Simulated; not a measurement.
**The complex V_Br-H2 in KBr (Fm-3m) at charge 0**

Aim: the structure, spin and electronic states of V_Br-H2 in KBr (Fm-3m) with charge 0. The model is a cell of 54 host atoms with 1 Br taken out and 2 H put in.

Program: an electronic-structure code. Level of theory: plane-wave PAW DFT, PBEsol; relaxation and single points of a defect supercell. Results are calculated unless marked as measured.

### 1. The starting structure

The cell holds 55 atoms: 27 K, 26 Br and 2 H. Its edges and angles: a = 13.895 Å, b = 13.895 Å, c = 13.895 Å, α = 60.0°, β = 60.0°, γ = 60.0°. It derives from KBr (space group Fm-3m). Nearest the centre at fractional (0.500, 0.500, 0.500): H55 at 1.59 Å, H54 at 1.59 Å, K46 at 3.27 Å, K34 at 3.27 Å, K50 at 3.27 Å, K28 at 3.27 Å, K44 at 3.27 Å, K32 at 3.27 Å.

The host's dielectric constants go in as inputs: 2.62 for the electrons alone, 5.31 with the ions, from a response run on this crystal (DFPT, PBEsol) at that run's own cell.

The cell's shortest repeat is 13.9 Å.

The total moment is held at 1 μB.

### 2. Relaxation, PBEsol

Each atom starts 0.05 Å or so off its site in a random direction: a symmetric start keeps its symmetry, and would miss off-centre moves and Jahn–Teller distortions. Forces are taken at one point at (¼, ¼, ¼). The electron count is odd, so at least one spin is unpaired; this run locks the moment at 1 μB.

q0_M1.relax/input.yaml

```yaml
crystal:
  lattice:
    - [0.0, 9.82489774, 9.82489774]
    - [9.82489774, 0.0, 9.82489774]
    - [9.82489774, 9.82489774, 0.0]
  atoms:
    - { symbol: K, position: [0.0, 0.0, 0.0] }
    - { symbol: Br, position: [0.16666667, 0.16666667, 0.16666667] }
    - { symbol: K, position: [0.0, 0.0, 0.33333333] }
    - { symbol: Br, position: [0.16666667, 0.16666667, 0.5] }
    - { symbol: K, position: [0.0, 0.0, 0.66666667] }
    - { symbol: Br, position: [0.16666667, 0.16666667, 0.83333333] }
    - { symbol: K, position: [0.0, 0.33333333, 0.0] }
    - { symbol: Br, position: [0.16666667, 0.5, 0.16666667] }
    - { symbol: K, position: [0.0, 0.33333333, 0.33333333] }
    - { symbol: Br, position: [0.16666667, 0.5, 0.5] }
    - { symbol: K, position: [0.0, 0.33333333, 0.66666667] }
    - { symbol: Br, position: [0.16666667, 0.5, 0.83333333] }
    - { symbol: K, position: [0.0, 0.66666667, 0.0] }
    - { symbol: Br, position: [0.16666667, 0.83333333, 0.16666667] }
    - { symbol: K, position: [0.0, 0.66666667, 0.33333333] }
    - { symbol: Br, position: [0.16666667, 0.83333333, 0.5] }
    - { symbol: K, position: [0.0, 0.66666667, 0.66666667] }
    - { symbol: Br, position: [0.16666667, 0.83333333, 0.83333333] }
    - { symbol: K, position: [0.33333333, 0.0, 0.0] }
    - { symbol: Br, position: [0.5, 0.16666667, 0.16666667] }
    - { symbol: K, position: [0.33333333, 0.0, 0.33333333] }
    - { symbol: Br, position: [0.5, 0.16666667, 0.5] }
    - { symbol: K, position: [0.33333333, 0.0, 0.66666667] }
    - { symbol: Br, position: [0.5, 0.16666667, 0.83333333] }
    - { symbol: K, position: [0.33333333, 0.33333333, 0.0] }
    - { symbol: Br, position: [0.5, 0.5, 0.16666667] }
    - { symbol: K, position: [0.33333333, 0.33333333, 0.33333333] }
    - { symbol: K, position: [0.33333333, 0.33333333, 0.66666667] }
    - { symbol: Br, position: [0.5, 0.5, 0.83333333] }
    - { symbol: K, position: [0.33333333, 0.66666667, 0.0] }
    - { symbol: Br, position: [0.5, 0.83333333, 0.16666667] }
    - { symbol: K, position: [0.33333333, 0.66666667, 0.33333333] }
    - { symbol: Br, position: [0.5, 0.83333333, 0.5] }
    - { symbol: K, position: [0.33333333, 0.66666667, 0.66666667] }
    - { symbol: Br, position: [0.5, 0.83333333, 0.83333333] }
    - { symbol: K, position: [0.66666667, 0.0, 0.0] }
    - { symbol: Br, position: [0.83333333, 0.16666667, 0.16666667] }
    - { symbol: K, position: [0.66666667, 0.0, 0.33333333] }
    - { symbol: Br, position: [0.83333333, 0.16666667, 0.5] }
    - { symbol: K, position: [0.66666667, 0.0, 0.66666667] }
    - { symbol: Br, position: [0.83333333, 0.16666667, 0.83333333] }
    - { symbol: K, position: [0.66666667, 0.33333333, 0.0] }
    - { symbol: Br, position: [0.83333333, 0.5, 0.16666667] }
    - { symbol: K, position: [0.66666667, 0.33333333, 0.33333333] }
    - { symbol: Br, position: [0.83333333, 0.5, 0.5] }
    - { symbol: K, position: [0.66666667, 0.33333333, 0.66666667] }
    - { symbol: Br, position: [0.83333333, 0.5, 0.83333333] }
    - { symbol: K, position: [0.66666667, 0.66666667, 0.0] }
    - { symbol: Br, position: [0.83333333, 0.83333333, 0.16666667] }
    - { symbol: K, position: [0.66666667, 0.66666667, 0.33333333] }
    - { symbol: Br, position: [0.83333333, 0.83333333, 0.5] }
    - { symbol: K, position: [0.66666667, 0.66666667, 0.66666667] }
    - { symbol: Br, position: [0.83333333, 0.83333333, 0.83333333] }
    - { symbol: H, position: [0.580666, 0.419334, 0.580666] }
    - { symbol: H, position: [0.580666, 0.580666, 0.419334] }
  host:
    repeats: [3, 3, 3]
    atoms:
      - { symbol: K, position: [0.0, 0.0, 0.0] }
      - { symbol: Br, position: [0.5, 0.5, 0.5] }
basis:
  ecutwfc: 420
  xc_grid: 2
hamiltonian:
  xc: pbesol
  pseudopotentials: { kind: paw, paw: { folder: soft_1 }, xc_functional: pbe }
kpoints:
  mp_grid: { grid: [1, 1, 1], shift: [0.25, 0.25, 0.25] }
magnetization:
  spin_polarized: true
  initial_magnetization: 1
  spin_locking: { lock_magnetization: hard }
scf:
  occupations: { method: fixed }
  max_iter: 60
output:
  forces: true
  charged_corrections:
    epsilon: 2.62
    static_epsilon: 5.31
    defect_position: [0.5, 0.5, 0.5]
relax:
  f_tol: 0.02
  max_steps: 80
  random_displacement: { amplitude: 0.05, seed: 2496 }
checkpoint:
  write: "../q0_M1.relax.run"
  compress: false
  write_wavefunctions: true
  write_every: 100000
```

The run is started by

```bash
dft run input.yaml --threads 4 --pin off --max-ram 15073MiB --backend cpu --events-out ev --progress --plain --runs-dir out
```

Numbers of over 12 decimals in the logs are rounded to 6 here.

What it wrote:

```text
[... repeated set-up lines and file paths are left out, and long positions are rounded to six places ...]
Engine: dft, aarch64-unknown-linux-gnu
Pseudopotentials: kind: paw
Pseudopotential: K, paw, valence charge 9, recommended cutoff 420 eV (normal), soft_1/K.paw
Pseudopotential: Br, paw, valence charge 7, recommended cutoff 420 eV (normal), soft_1/Br.paw
Pseudopotential: H, paw, valence charge 1, recommended cutoff 420 eV (normal), soft_1/H.paw
Functional definition: PBEsol
  exchange = pbesol_x
  correlation = pbesol_c
Crystal: 55 atoms, lattice volume = 1896.768 Å³
Basis set: ecut = 420 eV, 37117 PW (Γ), exchange–correlation on 192×192×192 points (8 copies of the dense FFT grid, shifted against one another)
Bands: 269, of which v1, the nominal top of the filled ones, is band 214 counted from 1 (213 counted from 0)
Symmetry: 1 space group operations
k-points: 1
Non-local potential: K, projectors of the file, l = 0: 3, l = 1: 2, l = 2: 2
Non-local potential: Br, projectors of the file, l = 0: 2, l = 1: 2, l = 2: 2
Non-local potential: H, projectors of the file, l = 0: 2, l = 1: 1
PAW form: soft (Blöchl's): semilocal exchange-correlation on the pseudo side does not see the compensation charge
PAW frozen core: K, regenerated for the run's functional, and the local potential with it (the file was generated under x = pbe(κ = 0.804, μ = 0.219515), c = pbe(β = 0.066725))
PAW frozen core: Br, regenerated for the run's functional, and the local potential with it (the file was generated under x = pbe(κ = 0.804, μ = 0.219515), c = pbe(β = 0.066725))
PAW one-centre angular grid: K, 110 points (default); XC on 64 Gauss nodes
PAW one-centre angular grid: Br, 110 points (default); XC on 64 Gauss nodes
PAW one-centre angular grid: H, 110 points (default); XC on 64 Gauss nodes
Initial density: superposition of atomic densities (chi_scale 0.1, normalization cell, long waves kept (reshape's long-wave potential 0.22 eV rms))
Starting moments: Σ|m| = 1 μB on 55 of 55 sites
Initial wavefunctions: pseudopotential atomic-orbital guess
Functional: x = pbesol(κ = 0.804, μ = 0.123457), c = pbesol(β = 0.046)
SCF iter   1: F=—  HF=-112219.648038 eV  |F-HF|=—  |Δ(HF+E_count)|=         —  Δρ=2.08e-2 (↑1.97e-2 ↓2.08e-2)  dr2=6.36e1  dr2_m=3.11e-2  M=1.000 μB ∫|m|=1.037 μB  β_m=0.30  ethr=3.10e-3  ⟨swp⟩=7.0  Hψ=2164  notcnv=0  defer=104
preconditioner: auto → Resta (q_TF=auto, 2.128 Å⁻¹)  ε∞=2.4  [insulator: Δε(μ)=0.022 eV  Ē_g=14.091 eV  n_scr=330 (ndim 8)  ℏωp=16.5 eV  f_vac=0.000  ε∞_Penn≈2.4]
spin=Collinear: Resta preconditioning applied to the charge; magnetization (m = ρ↑ − ρ↓) channel mixes plain (no charge-response kernel on spin).
SCF iter   2: F=—  HF=-112203.756097 eV  |F-HF|=—  |Δ(HF+E_count)|=    1.59e1  Δρ=1.08e-2 (↑1.08e-2 ↓9.94e-3)  dr2=1.45e1  dr2_m=2.22e-1  M=1.000 μB ∫|m|=1.063 μB  β_m=0.42  ethr=3.10e-3  ⟨swp⟩=3.0  Hψ=958  notcnv=0  defer=107
SCF iter   3: F=—  HF=-112198.442098 eV  |F-HF|=—  |Δ(HF+E_count)|=    5.31e0  Δρ=3.87e-3 (↑3.87e-3 ↓3.30e-3)  dr2=1.80e0  dr2_m=4.09e-2  M=1.000 μB ∫|m|=1.057 μB  β_m=0.50  ethr=3.10e-3  ⟨swp⟩=2.0  Hψ=895  notcnv=0  defer=106
SCF iter   4: F=—  HF=-112198.026898 eV  |F-HF|=—  |Δ(HF+E_count)|=   4.15e-1  Δρ=1.83e-3 (↑1.83e-3 ↓1.76e-3)  dr2=3.10e-1  dr2_m=2.85e-3  M=1.000 μB ∫|m|=1.077 μB  β_m=0.75  ethr=4.23e-4  ⟨swp⟩=3.0  Hψ=1054  notcnv=0  defer=107
SCF iter   5: F=—  HF=-112198.090138 eV  |F-HF|=—  |Δ(HF+E_count)|=   6.32e-2  Δρ=4.49e-4 (↑3.35e-4 ↓4.49e-4)  dr2=1.73e-2  dr2_m=2.81e-4  M=1.000 μB ∫|m|=1.086 μB  β_m=0.74  ethr=7.27e-5  ⟨swp⟩=5.0  Hψ=813  notcnv=0  defer=107
SCF iter   6: F=—  HF=-112198.097365 eV  |F-HF|=—  |Δ(HF+E_count)|=   7.23e-3  Δρ=1.99e-4 (↑1.49e-4 ↓1.99e-4)  dr2=3.42e-3  dr2_m=4.08e-5  M=1.000 μB ∫|m|=1.085 μB  β_m=0.79  ethr=4.06e-6  ⟨swp⟩=3.5  Hψ=777  notcnv=0  defer=107
SCF iter   7: F=—  HF=-112198.099304 eV  |F-HF|=—  |Δ(HF+E_count)|=   1.94e-3  Δρ=8.83e-5 (↑4.71e-5 ↓8.83e-5)  dr2=5.86e-4  dr2_m=1.82e-5  M=1.000 μB ∫|m|=1.085 μB  β_m=0.77  ethr=8.01e-7  ⟨swp⟩=2.5  Hψ=793  notcnv=0  defer=107
SCF iter   8: F=—  HF=-112198.099564 eV  |F-HF|=—  |Δ(HF+E_count)|=   2.60e-4  Δρ=3.05e-5 (↑1.67e-5 ↓3.05e-5)  dr2=5.69e-5  dr2_m=6.02e-6  M=1.000 μB ∫|m|=1.085 μB  β_m=0.89  ethr=1.37e-7  ⟨swp⟩=2.5  Hψ=702  notcnv=0  defer=107
SCF iter   9: F=—  HF=-112198.099596 eV  |F-HF|=—  |Δ(HF+E_count)|=   3.26e-5  Δρ=1.14e-5 (↑4.05e-6 ↓1.14e-5)  dr2=8.95e-6  dr2_m=7.16e-7  M=1.000 μB ∫|m|=1.085 μB  β_m=0.90  ethr=2.34e-9  ⟨swp⟩=4.0  Hψ=1671  notcnv=0
SCF iter  10: F=-112198.099596 eV  HF=-112198.099596 eV  |F-HF|=3.95e-8  |Δ(HF+E_count)|=   3.55e-7  Δρ=2.54e-6 (↑2.54e-6 ↓2.09e-6)  dr2=4.80e-7  dr2_m=2.75e-8  M=1.000 μB ∫|m|=1.085 μB  ethr=2.10e-9  ⟨swp⟩=4.0  Hψ=1349  notcnv=0
SCF 1 converged in 10 iterations: F = -112198.099596 eV  dr2 = 4.80e-7
  greatest PAW one-centre occupation: 0.988 electrons in one spin orbital (limit 2), on the K atom at site 49 (counted from 0), in its partial waves of l = 0
relax step   1: F+E_penalty+E_count = -112198.09959616 eV  Δ(F+E_penalty+E_count) = +0.000e0 eV  max|allowed force component| = 5.355e0 eV/Å  Δτ_max = 0.0000 Å  (10 SCF iters, dr2 threshold 1.00e-5 eV, accepted)
[... the SCF cycles and remarks between the steps are left out from here to the last step ...]
relax step   2: F+E_penalty+E_count = -112200.17053157 eV  Δ(F+E_penalty+E_count) = -2.071e0 eV  max|allowed force component| = 2.611e0 eV/Å  Δτ_max = 0.1946 Å  (5 SCF iters, dr2 threshold 1.00e-4 eV, accepted)
relax step   3: F+E_penalty+E_count = -112201.06119575 eV  Δ(F+E_penalty+E_count) = -8.907e-1 eV  max|allowed force component| = 1.295e0 eV/Å  Δτ_max = 0.1948 Å  (5 SCF iters, dr2 threshold 1.00e-4 eV, accepted)
relax step   4: F+E_penalty+E_count = -112201.52123210 eV  Δ(F+E_penalty+E_count) = -4.600e-1 eV  max|allowed force component| = 9.362e-1 eV/Å  Δτ_max = 0.1947 Å  (5 SCF iters, dr2 threshold 1.00e-4 eV, accepted)
relax step   5: F+E_penalty+E_count = -112201.89129024 eV  Δ(F+E_penalty+E_count) = -3.701e-1 eV  max|allowed force component| = 7.112e-1 eV/Å  Δτ_max = 0.1949 Å  (6 SCF iters, dr2 threshold 1.00e-4 eV, accepted)
relax step   6: F+E_penalty+E_count = -112201.73582896 eV  Δ(F+E_penalty+E_count) = +1.555e-1 eV  max|allowed force component| = 2.955e0 eV/Å  Δτ_max = 0.1950 Å  (8 SCF iters, dr2 threshold 1.00e-4 eV, rejected (line search))
relax step   7: F+E_penalty+E_count = -112201.99751702 eV  Δ(F+E_penalty+E_count) = -1.062e-1 eV  max|allowed force component| = 5.480e-1 eV/Å  Δτ_max = 0.0949 Å  (15 SCF iters, accepted)
[...]
relax step  13: F+E_penalty+E_count = -112202.34380566 eV  Δ(F+E_penalty+E_count) = -3.086e-2 eV  max|allowed force component| = 1.705e-1 eV/Å  Δτ_max = 0.1951 Å  (6 SCF iters, dr2 threshold 7.46e-6 eV, accepted)
relax step  14: F+E_penalty+E_count = -112202.38074806 eV  Δ(F+E_penalty+E_count) = -3.694e-2 eV  max|allowed force component| = 4.095e-1 eV/Å  Δτ_max = 0.1937 Å  (6 SCF iters, dr2 threshold 7.08e-6 eV, accepted)
relax step  15: F+E_penalty+E_count = -112202.42568379 eV  Δ(F+E_penalty+E_count) = -4.494e-2 eV  max|allowed force component| = 3.362e-1 eV/Å  Δτ_max = 0.1920 Å  (5 SCF iters, dr2 threshold 4.08e-5 eV, accepted)
relax step  16: F+E_penalty+E_count = -112202.48039297 eV  Δ(F+E_penalty+E_count) = -5.471e-2 eV  max|allowed force component| = 1.650e-1 eV/Å  Δτ_max = 0.1952 Å  (5 SCF iters, dr2 threshold 7.62e-5 eV, accepted)
relax step  17: F+E_penalty+E_count = -112202.52629091 eV  Δ(F+E_penalty+E_count) = -4.590e-2 eV  max|allowed force component| = 1.128e-1 eV/Å  Δτ_max = 0.1949 Å  (6 SCF iters, dr2 threshold 6.55e-6 eV, accepted)
relax step  18: F+E_penalty+E_count = -112202.56877459 eV  Δ(F+E_penalty+E_count) = -4.248e-2 eV  max|allowed force component| = 8.306e-2 eV/Å  Δτ_max = 0.2000 Å  (6 SCF iters, dr2 threshold 3.06e-6 eV, accepted)
relax step  19: F+E_penalty+E_count = -112202.60251591 eV  Δ(F+E_penalty+E_count) = -3.374e-2 eV  max|allowed force component| = 7.849e-2 eV/Å  Δτ_max = 0.2000 Å  (6 SCF iters, dr2 threshold 3.23e-6 eV, accepted)
relax step  20: F+E_penalty+E_count = -112202.62696952 eV  Δ(F+E_penalty+E_count) = -2.445e-2 eV  max|allowed force component| = 8.943e-2 eV/Å  Δτ_max = 0.1932 Å  (6 SCF iters, dr2 threshold 3.34e-6 eV, accepted)
relax step  21: F+E_penalty+E_count = -112202.64044474 eV  Δ(F+E_penalty+E_count) = -1.348e-2 eV  max|allowed force component| = 3.693e-2 eV/Å  Δτ_max = 0.1982 Å  (5 SCF iters, dr2 threshold 7.14e-6 eV, accepted)
relax step  22: F+E_penalty+E_count = -112202.64210924 eV  Δ(F+E_penalty+E_count) = -1.664e-3 eV  max|allowed force component| = 2.364e-2 eV/Å  Δτ_max = 0.0716 Å  (7 SCF iters, accepted)
SCF iter   1: F=—  HF=-112202.643809 eV  |F-HF|=—  |Δ(HF+E_count)|=         —  Δρ=1.35e-4 (↑1.27e-4 ↓1.35e-4)  dr2=1.55e-3  dr2_m=1.46e-6  M=1.000 μB ∫|m|=1.030 μB  β_m=0.30  ethr=4.02e-6  ⟨swp⟩=5.0  Hψ=972  notcnv=0  defer=106
SCF iter   2: F=—  HF=-112202.643491 eV  |F-HF|=—  |Δ(HF+E_count)|=   3.19e-4  Δρ=8.35e-5 (↑8.18e-5 ↓8.35e-5)  dr2=5.54e-4  dr2_m=4.46e-7  M=1.000 μB ∫|m|=1.030 μB  β_m=0.52  ethr=3.62e-7  ⟨swp⟩=2.0  Hψ=655  notcnv=0  defer=106
SCF iter   3: F=—  HF=-112202.643324 eV  |F-HF|=—  |Δ(HF+E_count)|=   1.67e-4  Δρ=1.85e-5 (↑1.85e-5 ↓1.74e-5)  dr2=1.38e-5  dr2_m=7.80e-8  M=1.000 μB ∫|m|=1.030 μB  β_m=0.71  ethr=1.30e-7  ⟨swp⟩=2.0  Hψ=757  notcnv=0  defer=102
SCF iter   4: F=—  HF=-112202.642881 eV  |F-HF|=—  |Δ(HF+E_count)|=   4.43e-4  Δρ=4.54e-6 (↑4.54e-6 ↓3.70e-6)  dr2=1.89e-6  dr2_m=8.69e-9  M=1.000 μB ∫|m|=1.030 μB  β_m=0.67  ethr=3.23e-9  ⟨swp⟩=2.0  Hψ=823  notcnv=0  defer=102
SCF iter   5: F=—  HF=-112202.642880 eV  |F-HF|=—  |Δ(HF+E_count)|=   4.22e-7  Δρ=1.28e-6 (↑1.28e-6 ↓8.41e-7)  dr2=1.26e-7  dr2_m=3.00e-9  M=1.000 μB ∫|m|=1.030 μB  β_m=0.84  ethr=4.42e-10  ⟨swp⟩=2.0  Hψ=717  notcnv=0  defer=102
SCF iter   6: F=-112202.642880 eV  HF=-112202.642880 eV  |F-HF|=9.90e-10  |Δ(HF+E_count)|=   3.23e-8  Δρ=2.58e-7 (↑2.55e-7 ↓2.58e-7)  dr2=8.32e-9  dr2_m=1.24e-11  M=1.000 μB ∫|m|=1.030 μB  ethr=2.34e-11  ⟨swp⟩=3.5  Hψ=1347  notcnv=0
SCF 23 converged in 6 iterations: F = -112202.642880 eV  dr2 = 8.32e-9
relax step  23: F+E_penalty+E_count = -112202.64288042 eV  Δ(F+E_penalty+E_count) = -7.712e-4 eV  max|allowed force component| = 3.055e-3 eV/Å  Δτ_max = 0.0121 Å  (6 SCF iters, accepted)
NSCF: frozen V_eff on 1 k-points
the band table was solved once a step of the walk had ended and its energy, with any forces and stress, was formed, with the checks that follow a solve (2671 applications of the Hamiltonian). They found nothing against the state; [...]
SCF converged after 6 iterations
Stability checked in part: among states of this total moment the steps that led to this state did not find it unstable. No probe was made; neither looks for a lower state of another moment (fixed_total_moment; see scf.lower_state_search)
Magnetization: 1.0000 μB (214.0000 up, 213.0000 down)
Absolute magnetization: 1.0315 μB (∫|ρ↑−ρ↓|, with the PAW one-centre terms)
Spin contamination: 0.0006 ħ² per cell (⟨S²⟩ above its minimum at these occupations)
Per-site moments (μB) at R_I (Å): [(0.000982486, 1.345893), (0.000132378, 1.349485), (0.00124401, 1.350541), [... 52 left out ...]
Free energy (F): -112202.642880 eV
Harris-Foulkes:  -112202.642880 eV  (|F-HF|=9.90e-10)
Internal energy: -112202.642880 eV  (E = F + TS)
E sigma→0 (E₀):  -112202.642880 eV
Fermi energy:    4.927031 (↑ 4.927031, ↓ 1.002648) eV
--- Per-component energies (eV) ---
  E_band       = -3574.238097
  E_kinetic    = 10344.500496
  E_local      = -22046.662975  (includes V_loc(G=0)·N_el)
  E_nonlocal   = 1715.968170
  E_hartree    = 7335.512355
  E_xc         = -8713.295675
  E_vxc        = -7312.225958  (∫ρ·V_xc dr)
  E_paw        = -79567.998321  (= ΣΔE_a)
  E_vpaw       = -946.841138  (= ΣTr[D̂ρ^β])
  E_aug_tail   = -0.001995  (compensation charges beyond the density's cutoff)
  E_ewald      = -21275.976880
  E_core_change = 5.311946  (= ΣΔE_core)
  E_smearing   = -0.000000  (= −TS)
  E_closure    = 0.000000  (closes the sum)
  Σ components = -112202.642880   (vs F -112202.642880, Δ=0.00e0)
--- Forces (eV/Å), atoms counted from 1 ---
  atom   1  K      0.00001824    -0.00022022     0.00018523
  atom   2  Br     0.00004763     0.00016545    -0.00004668
  [... 25 atoms left out ...]
  atom  28  K      0.00025336     0.00020025    -0.00032744
  [... 3 atoms left out ...]
  atom  32  K     -0.00047882     0.00056861     0.00001829
  [... 1 atom left out ...]
  atom  34  K     -0.00017216    -0.00003497    -0.00014108
  [... 8 atoms left out ...]
  atom  43  Br     0.00016982    -0.00006081     0.00040298
  atom  44  K     -0.00006269    -0.00023039     0.00031493
  atom  45  Br     0.00005643    -0.00023364    -0.00025706
  atom  46  K     -0.00010288    -0.00016327     0.00009583
  [... 3 atoms left out ...]
  atom  50  K     -0.00020202     0.00001461    -0.00058755
  [... 3 atoms left out ...]
  atom  54  H     -0.00305444    -0.00193094    -0.00286318
  atom  55  H      0.00281789     0.00254603     0.00216765
  max |Σ_I F_I| component: 1.11e-5 eV/Å
--- Band table (eV) ---
  k-point 0 ↑: bands = ["-26.6470", "-26.6458", "-26.6456", "-26.5631", [... 261 left out ...] "8.9080", "9.0459", "9.0462", "9.1369"]
  k-point 0 ↓: bands = ["-26.6412", "-26.6400", "-26.6399", "-26.5515", [... 261 left out ...] "8.9551", "9.0622", "9.0624", "9.1690"]
--- Relaxed structure (23 steps of the walk, 22 accepted, 0 SCFs on fresh bases) ---
  F+E_penalty+E_count = -112202.64288042 eV   max|allowed force component| = 3.055e-3 eV/Å
  atoms:
    - { symbol: K, position: [0.002050, -0.002108, -0.001689] }
    - { symbol: Br, position: [0.168193, 0.163993, 0.164476] }
    [... 25 atoms left out ...]
    - { symbol: K, position: [0.333793, 0.329580, 0.664229] }
    [... 3 atoms left out ...]
    - { symbol: K, position: [0.333728, 0.663791, 0.330042] }
    [... 1 atom left out ...]
    - { symbol: K, position: [0.329788, 0.668009, 0.668428] }
    [... 8 atoms left out ...]
    - { symbol: Br, position: [0.834318, 0.497467, 0.165233] }
    - { symbol: K, position: [0.667960, 0.329547, 0.330078] }
    - { symbol: Br, position: [0.835357, 0.497185, 0.497647] }
    - { symbol: K, position: [0.672147, 0.325607, 0.668401] }
    [... 3 atoms left out ...]
    - { symbol: K, position: [0.672216, 0.668049, 0.326011] }
    [... 3 atoms left out ...]
    - { symbol: H, position: [0.546719, 0.542675, 0.542883] }
    - { symbol: H, position: [0.569840, 0.565727, 0.565915] }
```

It took 14 min on 4 threads of Arm Neoverse V1, shared host; peak memory 5.1 GiB; 55 min of CPU time.

The steps of the relaxation (22 of 23):

```tsv
step	energy less that of the first step (eV)	largest force component (eV/Å)
1	0.0000	5.3550
2	-2.0709	2.6105
3	-2.9616	1.2951
4	-3.4216	0.9362
5	-3.7917	0.7112
6	-3.6362	2.9547
7	-3.8979	0.5480
8	-3.9696	0.4150
9	-4.0555	0.9319
10	-4.1126	0.8785
11	-4.1668	0.1597
13	-4.2442	0.1705
14	-4.2812	0.4095
15	-4.3261	0.3362
16	-4.3808	0.1650
17	-4.4267	0.1128
18	-4.4692	0.0831
19	-4.5029	0.0785
20	-4.5274	0.0894
21	-4.5408	0.0369
22	-4.5425	0.0236
23	-4.5433	0.0031
```

Relaxation step 6 was tried and not accepted.

The atoms that moved most (Å, from the sites as typed, ahead of the random displacement, the mean shift of all atoms taken out):

```tsv
atom	dx	dy	dz	length
H55	1.300	1.328	-0.254	1.875
H54	0.847	-0.711	0.877	1.411
K50	-0.052	-0.024	0.067	0.088
K46	-0.053	0.065	-0.023	0.087
K44	-0.063	-0.025	-0.026	0.073
K32	-0.054	-0.035	-0.026	0.069
K28	-0.054	-0.026	-0.034	0.069
Br26	-0.053	-0.024	-0.015	0.060
```

The largest force component ends at 0.0031 eV/Å, within the tolerance of 0.02 eV/Å. The energy fell by 4.54 eV, counted from the randomly displaced start.

The atoms nearest to the centre after the run:

```tsv
atom	distance (Å)
H54	1.501
H55	2.286
K32	3.304
K34	3.306
K28	3.308
K50	3.344
K44	3.344
K46	3.346
```

Neighbours of the added atoms: H54: H55 0.79, K50 2.77, K34 2.77 Å; H55: H54 0.79, K50 2.77, K34 2.78 Å.

Among the atoms that came to bonding distance: H55–H54 0.79 Å (from 2.24).

(Continued in part 2 of 2.)

[Logs are printed without paths, hosts, clocks, repeated set-up lines and the standing remarks that a program may print on its own settings, such as how far it seeks lower states.]

[Hosts, paths, dates, database ids (printed as entryN), source tags and the programs' standing remarks are cut or masked in the printed files.]

[A defect's name tells the site on which it was built; relaxed atoms can leave that site.]

[For some hosts the program warned that the k-mesh of the response run may be too coarse for force constants and the static dielectric constant; such warnings are not shown here.]
